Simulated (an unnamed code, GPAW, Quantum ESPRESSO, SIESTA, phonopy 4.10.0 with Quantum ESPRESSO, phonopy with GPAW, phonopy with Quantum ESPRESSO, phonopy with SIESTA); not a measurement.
## CsPbCl3 (Pm-3m): zone-centre modes from displaced atoms

Wanted: relaxed cell and Γ modes of CsPbCl3 (Pm-3m), from more than one program.

Program: Quantum ESPRESSO 7.5. Level of theory: DFT LDA, plane waves, GBRV ultrasoft pseudopotentials (first level). Results are calculated unless marked as measured.

**1. The starting structure**

It takes space group Pm-3m (No. 221, cubic). Conventional cell: a = 5.605 Å, b = 5.605 Å, c = 5.605 Å, α = 90.00°, β = 90.00°, γ = 90.00°. Cs has 12 Cl at 3.96 Å nearest. Nearest to Pb lie 6 Cl at 2.80 Å. Nearest to Cl lie 2 Pb at 2.80 Å and 4 Cs at 3.96 Å. Farther neighbours and most contacts between anions are not listed.

Structure file:

```cif
data_structure
_symmetry_space_group_name_H-M 'Pm-3m'
_symmetry_Int_Tables_number 221
_cell_length_a 5.6050
_cell_length_b 5.6050
_cell_length_c 5.6050
_cell_angle_alpha 90.000
_cell_angle_beta 90.000
_cell_angle_gamma 90.000
_cell_volume 176.09
loop_
_atom_site_label
_atom_site_type_symbol
_atom_site_symmetry_multiplicity
_atom_site_Wyckoff_symbol
_atom_site_fract_x
_atom_site_fract_y
_atom_site_fract_z
_atom_site_occupancy
Cs1 Cs 1 a 0.00000 0.00000 0.00000 1
Pb1 Pb 1 b 0.50000 0.50000 0.50000 1
Cl1 Cl 3 c 0.50000 0.50000 0.00000 1
```

**2. A probe with smearing**

A cheap run with smearing and empty bands tells whether the crystal has a gap, which sets the smearing width and the k meshes later on.

This step: DFT LDA, scalar-relativistic, plane waves, PAW; PAW set soft_1 (unnamed code).

Contents of input.yaml:

```yaml
crystal:
  lattice:
    - [5.605, 0.0, 0.0]
    - [0.0, 5.605, 0.0]
    - [0.0, 0.0, 5.605]
  atoms:
    - { symbol: Cs, position: [0.0, 0.0, 0.0] }
    - { symbol: Pb, position: [0.5, 0.5, 0.5] }
    - { symbol: Cl, position: [0.5, 0.5, 0.0] }
    - { symbol: Cl, position: [0.0, 0.5, 0.5] }
    - { symbol: Cl, position: [0.5, 0.0, 0.5] }
kpoints:
  mp_grid: { grid: [4, 4, 4] }
hamiltonian:
  xc: lda
  pseudopotentials: { kind: paw, paw: { folder: soft_1 }, xc_functional: pbe }
scf:
  occupations: { method: gaussian, width: 0.1 }
output:
  forces: true
  stress: true
  eigenvalues: true
```

On the command line:

```sh
> dft run input.yaml --threads 4 --pin off --max-ram 9216MiB --backend cpu --events-out ev --progress --plain --runs-dir out
```

Numbers of over 12 decimals in the logs are rounded to 6 here.

Log:

```text
Engine: dft, x86_64-unknown-linux-gnu
Pseudopotentials: kind: paw
Pseudopotential: Cs, paw, valence charge 9, recommended cutoff 420 eV (normal), soft_1/Cs.paw
Pseudopotential: Pb, paw, valence charge 14, recommended cutoff 420 eV (normal), soft_1/Pb.paw
Pseudopotential: Cl, paw, valence charge 7, recommended cutoff 420 eV (normal), soft_1/Cl.paw
Functional definition: SPW92
  exchange = slater_x
  correlation = pw_c
Crystal: 5 atoms, lattice volume = 176.087 Å³
Basis set: ecut = 420 eV, 3407 PW (Γ)
Bands: 27, of which v1, the nominal top of the filled ones, is band 22 counted from 1 (21 counted from 0)
Symmetry: 48 space group operations
Space group: Pm-3m (ITA 221), of the structure as read, at distance tolerance 5.6e-5 Å
k-points: 10 of 64
Non-local potential: Cs, projectors of the file, l = 0: 3, l = 1: 2, l = 2: 2, l = 3: 2
Non-local potential: Pb, projectors of the file, l = 0: 2, l = 1: 2, l = 2: 2, l = 3: 1
[...]
--- Forces (eV/Å), atoms counted from 1 ---
  atom   1  Cs    -0.00000000     0.00000000     0.00000000
  atom   2  Pb     0.00000000    -0.00000000    -0.00000000
  atom   3  Cl    -0.00000000     0.00000000     0.00000000
  atom   4  Cl     0.00000000     0.00000000    -0.00000000
  atom   5  Cl    -0.00000000    -0.00000000     0.00000000
  max |Σ_I F_I| component: 4.84e-29 eV/Å
--- Stress (GPa, compression-positive) ---
       -1.112536      -0.000000       0.000000
        0.000000      -1.112536       0.000000
       -0.000000       0.000000      -1.112536
  P = ⅓ Tr σ = -1.1125 GPa (-11.125 kbar)
--- Band table (eV; the first three rows and the last of 10) ---
  k-point 0: bands = [... 18 lower, 1.2302, 1.3426, 1.3426, 1.3426, 6.8026, 7.8623, 7.8623, 8.8223, ... 1 higher]
  k-point 1: bands = [... 18 lower, 1.1772, 1.2843, 1.2843, 1.4175, 7.3443, 8.2215, 8.2857, 8.4756, ... 1 higher]
  k-point 2: bands = [... 18 lower, 1.1257, 1.2246, 1.2246, 2.1426, 6.6793, 8.2221, 8.8179, 8.9889, ... 1 higher]
  k-point 9: bands = [... 18 lower, 1.6759, 1.6759, 1.6759, 3.8027, 5.5450, 5.5450, 5.5450, 8.5987, ... 1 higher]
[key lines of the parts left out:]
SCF converged after 7 iterations
Free energy (F): -20248.618759 eV
Fermi energy:    4.670738 eV
```

Wall time 2.4 s (4 threads of Intel Xeon at 2.70GHz, shared host); peak memory 0.47 GiB; 6.2 s of CPU time.

Numbers from this step:

* pressure: -1.113 GPa
* gap on the k-mesh: 1.742 eV
* volume per atom: 35.22 Å³

A gap of 1.7 eV opens on this mesh, so the crystal is taken as an insulator; the start stands at -1.1 GPa.

**3. The level's own cell, Quantum ESPRESSO LDA**

A level has its own equilibrium cell, which is sought here; levels that aren't relaxed below take the first one's cell. Plane waves with GBRV ultrasoft potentials: the basis doesn't move with the atoms and converges with the cutoff.

This step: DFT LDA, plane waves, GBRV ultrasoft pseudopotentials (Quantum ESPRESSO 7.5).

Contents of relax.py:

```python
import os
import numpy as np
from ase.io import read, write
from ase.calculators.espresso import Espresso, EspressoProfile
from ase.constraints import FixSymmetry
from ase.optimize import BFGS
from ase.filters import FrechetCellFilter

def calculator(label):
    return Espresso(profile=EspressoProfile(command='mpirun -n 4 pw.x -nk 4', pseudo_dir=os.path.abspath('pseudo')), directory=label,
                    pseudopotentials={'Cs': 'Cs.upf', 'Pb': 'Pb.upf', 'Cl': 'Cl.upf'}, kpts=(4, 4, 4),
                    input_data=dict(ecutwfc=54.0, ecutrho=324.0, occupations='smearing', smearing='gaussian', degauss=0.002, conv_thr=1e-10,
                                    mixing_beta=0.7, electron_maxstep=200, tprnfor=True, tstress=True))

atoms = read('POSCAR')
atoms.set_constraint(FixSymmetry(atoms, symprec=1e-3))
atoms.calc = calculator('relax')
opt = BFGS(FrechetCellFilter(atoms), trajectory='relax.traj')
if not opt.run(fmax=0.002, steps=80):
    raise RuntimeError('relaxation not converged')
print('cell', atoms.cell.cellpar().round(4), 'volume per atom', round(atoms.get_volume() / len(atoms), 4))
```

Contents of POSCAR:

```
Cs Pb Cl
 1.0000000000000000
     5.6050000000000004    0.0000000000000000    0.0000000000000000
     0.0000000000000000    5.6050000000000004    0.0000000000000000
     0.0000000000000000    0.0000000000000000    5.6050000000000004
 Cs  Pb  Cl 
   1   1   3
Direct
  0.0000000000000000  0.0000000000000000  0.0000000000000000
  0.5000000000000000  0.5000000000000000  0.5000000000000000
  0.5000000000000000  0.5000000000000000  0.0000000000000000
  0.0000000000000000  0.5000000000000000  0.5000000000000000
  0.5000000000000000  0.0000000000000000  0.5000000000000000
```

On the command line:

```sh
> python relax.py
```

Log:

```text
[clock times left out]
Step          Energy          fmax
BFGS:    0    -4455.327766        0.262367
BFGS:    1    -4455.330622        0.249937
BFGS:    2    -4455.356448        0.018286
BFGS:    3    -4455.356606        0.001083
cell [ 5.5227  5.5227  5.5227 90.     90.     90.    ] volume per atom 33.6884
```

Relaxation path:

| step | energy less that of the first step (eV) | volume (Å³) |
| --- | --- | --- |
| 1 | 0.0000 | 176.09 |
| 2 | -0.0029 | 175.69 |
| 3 | -0.0287 | 167.92 |
| 4 | -0.0288 | 168.44 |

| conventional cell, symmetrised | before | after | change |
| --- | --- | --- | --- |
| a (Å) | 5.605 | 5.523 | -1.5 % |
| b (Å) | 5.605 | 5.523 | -1.5 % |
| c (Å) | 5.605 | 5.523 | -1.5 % |
| volume (Å³/atom) | 35.22 | 33.69 | -4.3 % |

Final coordinates:

```
CELL_PARAMETERS angstrom
5.52268 0.00000 0.00000
0.00000 5.52268 0.00000
0.00000 0.00000 5.52268
ATOMIC_POSITIONS crystal
Cs 0.00000 0.00000 0.00000
Pb 0.50000 0.50000 0.50000
Cl 0.50000 0.50000 0.00000
Cl 0.00000 0.50000 0.50000
Cl 0.50000 0.00000 0.50000
```

Numbers from this step:

| Item | Value |
| --- | --- |
| volume per atom | 33.69 Å³ |

The cutoff is raised for this step, since the stress converges more slowly than the forces and a low one would shrink the cell.

**4. Displaced cells, Quantum ESPRESSO LDA (own cell)**

At the zone centre all cells move alike, so single atoms of the unit cell are moved, by 0.02 Å along the few directions that symmetry leaves unlike.

Contents of forces.py:

```python
import os
import numpy as np
from ase.io import read, write
from ase.calculators.espresso import Espresso, EspressoProfile
from glob import glob

def calculator(label):
    return Espresso(profile=EspressoProfile(command='mpirun -n 4 pw.x -nk 4', pseudo_dir=os.path.abspath('pseudo')), directory=label,
                    pseudopotentials={'Cs': 'Cs.upf', 'Pb': 'Pb.upf', 'Cl': 'Cl.upf'}, kpts=(4, 4, 4),
                    input_data=dict(ecutwfc=40.0, ecutrho=240.0, occupations='smearing', smearing='gaussian', degauss=0.002, conv_thr=1e-10,
                                    mixing_beta=0.7, electron_maxstep=200, tprnfor=True, tstress=False))

forces = []
for name in sorted(glob('POSCAR-*')):
    atoms = read(name, format='vasp')
    atoms.calc = calculator(name.replace('POSCAR', 'disp'))
    forces.append(atoms.get_forces())
    print(name, 'energy', round(atoms.get_potential_energy(), 6), 'eV  largest force', round(float(abs(forces[-1]).max()), 5), 'eV/A', flush=True)
np.save('forces.npy', np.array(forces))
```

Contents of POSCAR:

```
Cs Pb Cl
 1.0000000000000000
     5.5226820999999990    0.0000000000000000    0.0000000000000000
     0.0000000000000000    5.5226820999999990    0.0000000000000000
     0.0000000000000000    0.0000000000000000    5.5226820999999990
 Cs  Pb  Cl 
   1   1   3
Direct
  0.0000000000000000  0.0000000000000000  0.0000000000000000
  0.5000000000000000  0.5000000000000000  0.5000000000000000
  0.5000000000000000  0.5000000000000000  0.0000000000000000
  0.0000000000000000  0.5000000000000000  0.5000000000000000
  0.5000000000000000  0.0000000000000000  0.5000000000000000
```

Contents of displace.py:

```python
import phonopy
from phonopy.interface.calculator import read_crystal_structure, write_supercells_with_displacements

cell, info = read_crystal_structure('POSCAR', interface_mode='vasp')
ph = phonopy.Phonopy(cell, supercell_matrix=[1, 1, 1], primitive_matrix='P')
ph.generate_displacements(distance=0.02)
write_supercells_with_displacements('vasp', ph.supercell, ph.supercells_with_displacements)
ph.save('phonopy_disp.yaml')
print(len(ph.supercells_with_displacements), 'displaced supercells of', len(ph.supercell), 'atoms')
```

On the command line:

```sh
> python displace.py
> python forces.py
```

Log:

```text
POSCAR-001 energy -4455.347165 eV  largest force 0.00482 eV/A
POSCAR-002 energy -4455.346596 eV  largest force 0.06039 eV/A
POSCAR-003 energy -4455.346977 eV  largest force 0.03899 eV/A
```

The largest force components lie between 0.0048 and 0.060 eV/Å; forces this small want a tight SCF. The forces are taken at 40 Ry, well under the cutoff of the relaxation, so they carry a larger basis error.

**5. Force constants by phonopy, Quantum ESPRESSO LDA (own cell)**

Forces over shifts give the constants, symmetry fills in the rest, and the drift of the forces is removed so that the acoustic modes vanish at Γ.

Contents of phonons.py:

```python
import numpy as np
import phonopy

ph = phonopy.load('phonopy_disp.yaml', produce_fc=False, is_nac=False)
f = np.load('forces.npy')
ph.forces = f - f.mean(axis=1, keepdims=True)
ph.produce_force_constants()
ph.symmetrize_force_constants()
ph.run_qpoints([[0, 0, 0]])
print('THz', np.round(ph.qpoints.frequencies[0], 3))
ph.set_irreps([0, 0, 0], degeneracy_tolerance=0.05)
ph.show_irreps()
```

On the command line:

```sh
> python phonons.py
```

Log:

```text
THz [-1.139 -1.139 -1.139 -1.018 -1.018 -1.018 -0.    -0.    -0.     1.03
  1.03   1.03   4.701  4.701  4.701]

-------------------------------
  Irreducible representations
-------------------------------
q-point: [0. 0. 0.]
Point group: m-3m
Point group at q-point: m-3m

Original rotation matrices:

     1         2         3         4         5         6
 --------  --------  --------  --------  --------  --------
  1  0  0  -1  0  0   0 -1  0   0  1  0  -1  0  0   1  0  0
  0  1  0   0 -1  0   1  0  0  -1  0  0   0 -1  0   0  1  0
  0  0  1   0  0 -1   0  0  1   0  0 -1   0  0  1   0  0 -1

     7         8         9        10        11        12
 --------  --------  --------  --------  --------  --------
  0  1  0   0 -1  0   1  0  0  -1  0  0   0 -1  0   0  1  0
 -1  0  0   1  0  0   0 -1  0   0  1  0  -1  0  0   1  0  0
  0  0  1   0  0 -1   0  0 -1   0  0  1   0  0 -1   0  0  1

    13        14        15        16        17        18
 --------  --------  --------  --------  --------  --------
 -1  0  0   1  0  0   0  1  0   0 -1  0   0  0  1   0  0 -1
  0  1  0   0 -1  0   1  0  0  -1  0  0   1  0  0  -1  0  0
  0  0 -1   0  0  1   0  0 -1   0  0  1   0  1  0   0 -1  0

    19        20        21        22        23        24
 --------  --------  --------  --------  --------  --------
  0  0  1   0  0 -1   0  0  1   0  0 -1   0  0  1   0  0 -1
  0 -1  0   0  1  0  -1  0  0   1  0  0   0  1  0   0 -1  0
  1  0  0  -1  0  0   0 -1  0   0  1  0  -1  0  0   1  0  0

    25        26        27        28        29        30
 --------  --------  --------  --------  --------  --------
  0  0 -1   0  0  1   0  0 -1   0  0  1   0  0 -1   0  0  1
  1  0  0  -1  0  0   0 -1  0   0  1  0  -1  0  0   1  0  0
  0 -1  0   0  1  0  -1  0  0   1  0  0   0  1  0   0 -1  0

    31        32        33        34        35        36
 --------  --------  --------  --------  --------  --------
  0  0 -1   0  0  1   0  1  0   0 -1  0   1  0  0  -1  0  0
[...]
37        38        39        40        41        42
 --------  --------  --------  --------  --------  --------
[...]
43        44        45        46        47        48
 --------  --------  --------  --------  --------  --------
[...]
Transformation matrix:

 1.000  0.000  0.000
 0.000  1.000  0.000
 0.000  0.000  1.000

Rotation matrices after transformation matrix:

     E         i        C4        S4       C4^2       sgh
 --------  --------  --------  --------  --------  --------
[...]
C4        S4       C4^2       sgh       C2        sgd
 --------  --------  --------  --------  --------  --------
[...]
C4^2       sgh       C2        sgd       C3        S6
 --------  --------  --------  --------  --------  --------
[...]
C2        sgd       C3        S6        C4        S4
 --------  --------  --------  --------  --------  --------
[...]
C3        S6        C2        sgd       C3        S6
 --------  --------  --------  --------  --------  --------
[...]
C4        S4        C3        S6        C4        S4
 --------  --------  --------  --------  --------  --------
[...]
0  1  0   0 -1  0   0  0  1   0  0 -1   0  0  1   0  0 -1
  1  0  0  -1  0  0   1  0  0  -1  0  0   0 -1  0   0  1  0

    C3        S6        C2        sgd       C3        S6
 --------  --------  --------  --------  --------  --------
  0 -1  0   0  1  0  -1  0  0   1  0  0   0 -1  0   0  1  0
  0  0  1   0  0 -1   0  0  1   0  0 -1   0  0 -1   0  0  1
 -1  0  0   1  0  0   0  1  0   0 -1  0   1  0  0  -1  0  0

    C2        sgd       C3        S6        C4        S4
 --------  --------  --------  --------  --------  --------
 -1  0  0   1  0  0   0  1  0   0 -1  0   1  0  0  -1  0  0
  0  0 -1   0  0  1   0  0 -1   0  0  1   0  0 -1   0  0  1
  0 -1  0   0  1  0  -1  0  0   1  0  0   0  1  0   0 -1  0

Character table:

  1 (  -1.139): T1u
    ( 3,   0.0) ( 3, 180.0) ( 1,   0.0) ( 1, 180.0) ( 1, 180.0) ( 1,   0.0)
    ( 1,   0.0) ( 1, 180.0) ( 1, 180.0) ( 1,   0.0) ( 1, 180.0) ( 1,   0.0)
    ( 1, 180.0) ( 1,   0.0) ( 1, 180.0) ( 1,   0.0) ( 0,   0.0) ( 0,   0.0)
    ( 1, 180.0) ( 1,   0.0) ( 0,   0.0) ( 0,   0.0) ( 1,   0.0) ( 1, 180.0)
    ( 0,   0.0) ( 0,   0.0) ( 1, 180.0) ( 1,   0.0) ( 0,   0.0) ( 0,   0.0)
    ( 1,   0.0) ( 1, 180.0) ( 0,   0.0) ( 0,   0.0) ( 1,   0.0) ( 1, 180.0)
    ( 0,   0.0) ( 0,   0.0) ( 1, 180.0) ( 1,   0.0) ( 0,   0.0) ( 0,   0.0)
    ( 1, 180.0) ( 1,   0.0) ( 0,   0.0) ( 0,   0.0) ( 1,   0.0) ( 1, 180.0)

  4 (  -1.018): T2u
    ( 3,   0.0) ( 3, 180.0) ( 1, 180.0) ( 1,   0.0) ( 1, 180.0) ( 1,   0.0)
    ( 1, 180.0) ( 1,   0.0) ( 1, 180.0) ( 1,   0.0) ( 1,   0.0) ( 1, 180.0)
    ( 1, 180.0) ( 1,   0.0) ( 1,   0.0) ( 1, 180.0) ( 0,   0.0) ( 0,   0.0)
    ( 1,   0.0) ( 1, 180.0) ( 0,   0.0) ( 0,   0.0) ( 1, 180.0) ( 1,   0.0)
    ( 0,   0.0) ( 0,   0.0) ( 1,   0.0) ( 1, 180.0) ( 0,   0.0) ( 0,   0.0)
    ( 1, 180.0) ( 1,   0.0) ( 0,   0.0) ( 0,   0.0) ( 1, 180.0) ( 1,   0.0)
    ( 0,   0.0) ( 0,   0.0) ( 1,   0.0) ( 1, 180.0) ( 0,   0.0) ( 0,   0.0)
    ( 1,   0.0) ( 1, 180.0) ( 0,   0.0) ( 0,   0.0) ( 1, 180.0) ( 1,   0.0)

  7 (   0.000): T1u
[...]
10 (   1.030): T1u
[...]
13 (   4.701): T1u
    ( 3,   0.0) ( 3, 180.0) ( 1,   0.0) ( 1, 180.0) ( 1, 180.0) ( 1,   0.0)
    ( 1,   0.0) ( 1, 180.0) ( 1, 180.0) ( 1,   0.0) ( 1, 180.0) ( 1,   0.0)
    ( 1, 180.0) ( 1,   0.0) ( 1, 180.0) ( 1,   0.0) ( 0,   0.0) ( 0,   0.0)
    ( 1, 180.0) ( 1,   0.0) ( 0,   0.0) ( 0,   0.0) ( 1,   0.0) ( 1, 180.0)
    ( 0,   0.0) ( 0,   0.0) ( 1, 180.0) ( 1,   0.0) ( 0,   0.0) ( 0,   0.0)
    ( 1,   0.0) ( 1, 180.0) ( 0,   0.0) ( 0,   0.0) ( 1,   0.0) ( 1, 180.0)
    ( 0,   0.0) ( 0,   0.0) ( 1, 180.0) ( 1,   0.0) ( 0,   0.0) ( 0,   0.0)
    ( 1, 180.0) ( 1,   0.0) ( 0,   0.0) ( 0,   0.0) ( 1,   0.0) ( 1, 180.0)
```

Numbers from this step:

```
highest optical zone-centre mode (no LO-TO term) : 156.8 cm⁻¹
lowest optical zone-centre mode                  : -38 cm⁻¹
```

No LO-TO term; unit eigenvectors of the mass-weighted matrix. The modes at Γ (shares of kinetic energy by element, %) (negative means imaginary):

| mode | frequency (cm⁻¹) | symmetry | Cs % | Pb % | Cl % |
| --- | --- | --- | --- | --- | --- |
| 1 | -38.0 | T1u | 30 | 0 | 70 |
| 2 | -38.0 | T1u | 30 | 0 | 70 |
| 3 | -38.0 | T1u | 30 | 0 | 70 |
| 4 | -34.0 | T2u | 0 | 0 | 100 |
| 5 | -34.0 | T2u | 0 | 0 | 100 |
| 6 | -34.0 | T2u | 0 | 0 | 100 |
| 7 | 0.0 | T1u | 30 | 46 | 24 |
| 8 | 0.0 | T1u | 30 | 46 | 24 |
| 9 | 0.0 | T1u | 30 | 46 | 24 |
| 10 | 34.4 | T1u | 40 | 39 | 21 |
| 11 | 34.4 | T1u | 40 | 39 | 21 |
| 12 | 34.4 | T1u | 40 | 39 | 21 |
| 13 | 156.8 | T1u | 0 | 14 | 86 |
| 14 | 156.8 | T1u | 0 | 14 | 86 |
| 15 | 156.8 | T1u | 0 | 14 | 86 |

Displacements in mode 3 (-38.0 cm⁻¹), the largest set to 1:
```
Cs1 -0.08 -0.48  0.27
Pb2  0.00 -0.03  0.01
Cl3  0.16  1.00  0.02
Cl4 -0.01  1.00 -0.56
Cl5  0.16 -0.04 -0.56
```

Displacements in mode 11 (34.4 cm⁻¹), the largest set to 1:
```
Cs1  0.00  1.00 -0.20
Pb2  0.00 -0.79  0.16
Cl3  0.00  0.83  0.16
Cl4  0.00  0.83 -0.17
Cl5  0.00 -0.77 -0.17
```

The lowest optical mode at Γ is imaginary, 38i cm⁻¹.

**6. Displaced cells, GPAW LDA**

Plane waves don't move with the atoms and converge with the cutoff; the PAW setups add fixed atomic parts.

This step: DFT LDA, scalar-relativistic, plane waves, GPAW PAW setups (GPAW 26.7.0).

Contents of forces.py:

```python
import os
import numpy as np
from ase.io import read, write
from gpaw import GPAW, PW, FermiDirac
from glob import glob
from ase.parallel import parprint, world

def calculator(label):
    return GPAW(mode=PW(500), xc='LDA', kpts={'size': (4, 4, 4), 'gamma': True}, occupations=FermiDirac(0.01),
                convergence={'forces': 1e-4, 'density': 1e-7}, maxiter=200, txt=label + '.txt')

forces = []
for name in sorted(glob('POSCAR-*')):
    atoms = read(name, format='vasp')
    atoms.calc = calculator(name.replace('POSCAR', 'disp'))
    forces.append(atoms.get_forces())
    parprint(name, 'energy', round(atoms.get_potential_energy(), 6), 'eV  largest force', round(float(abs(forces[-1]).max()), 5), 'eV/A', flush=True)
if world.rank == 0:
    np.save('forces.npy', np.array(forces))
```

POSCAR is that of step 4.

displace.py is that of step 4.

On the command line:

```sh
> python displace.py
> mpirun -n 4 gpaw python forces.py
```

Log:

```text
POSCAR-001 energy -19.596174 eV  largest force 0.0049 eV/A
POSCAR-002 energy -19.595593 eV  largest force 0.05888 eV/A
POSCAR-003 energy -19.595931 eV  largest force 0.03711 eV/A
```

Numbers from this step:

```yaml
net_force_left_over_by_displaced_cell: 1.00e-5, 3.00e-5, 2.00e-5 eV/Å
```

The largest force components lie between 0.0049 and 0.059 eV/Å; forces this small want a tight SCF.

(Continued in part 2 of 3.)

[Host names and launcher messages were left out of these logs when they were recorded.]

[Logs are printed without paths, hosts, clocks, repeated set-up lines and the standing remarks that a program may print on its own settings, such as how far it seeks lower states.]

[Hosts, paths, dates, database ids (printed as entryN), source tags and the programs' standing remarks are cut or masked in the printed files.]
